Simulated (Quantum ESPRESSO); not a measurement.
# ZnS: pressure against volume, fitted and tested on a withheld row

The database entry behind the starting cell differs from later determinations by our own check (about 0.1 % short), so it need not match the best structure at ambient conditions.

System: ZnS, 1 Zn and 1 S in the cell, space group F-43m. From the study “ZnS (F-43m): from Born charge to LO-TO splitting”.

Method: DFT PBE, scalar-relativistic, plane waves, PseudoDojo norm-conserving pseudopotentials (Quantum ESPRESSO 7.5). Settings shared by all rows: cutoff 92 Ry, 12×12×12 k-mesh, fixed occupations, SCF threshold 1.00e-12 Ry.

Each row is one run; the cell is scaled evenly and the fractional positions agree within 0.0002.

Results; the value marked ? is withheld (times on 8 MPI ranks of Arm Neoverse V2, shared host):

```tsv
volume (Å³/atom)	pressure (GPa)	time
19	4.845	11 s
19.607	?	11 s
20.213	-0.002	11 s
20.82	-1.907	11 s
21.426	-3.539	11 s
```

Q: What pressure should the row at volume = 19.607 Å³/atom hold? Fit a suitable law to the other rows.

**Law.** The bulk modulus is B = −dP/d ln V, and it changes with volume, so the pressure is fitted as a parabola in u = ln(V/20.213). In symbols, P = c0 + c1 u + c2 u², with pressure in GPa.

**Fit.** Least squares on 4 rows gives c0 = 0.0045652, c1 = -69.2084 and c2 = 145.249.

```tsv
volume (Å³/atom)	u	computed	fit	computed − fit
19	-0.061887	4.845	4.8440	0.0010
20.213	0	-0.002	0.0046	-0.0066
20.82	0.029588	-1.907	-1.9160	0.0090
21.426	0.058279	-3.539	-3.5355	-0.0035
```

At V = 20.213, where u = 0, the slope gives B = −dP/d ln V = 69.2 GPa. The fit crosses zero pressure at u = 6.6e-5, V = 20.21 Å³/atom.

**Prediction.** At volume = 19.607 Å³/atom, u = -0.030439, so the law predicts 2.2458 GPa. The computed value is 2.228 GPa, 0.0178 below the prediction (0.8 % of it). The row lies between fitted rows, so this is an interpolation.

[Host names and launcher messages were left out of these logs when they were recorded.]

[Logs are printed without paths, hosts, clocks, repeated set-up lines and the standing remarks that a program may print on its own settings, such as how far it seeks lower states.]

[Hosts, paths, dates, database ids (printed as entryN), source tags and the programs' standing remarks are cut or masked in the printed files.]
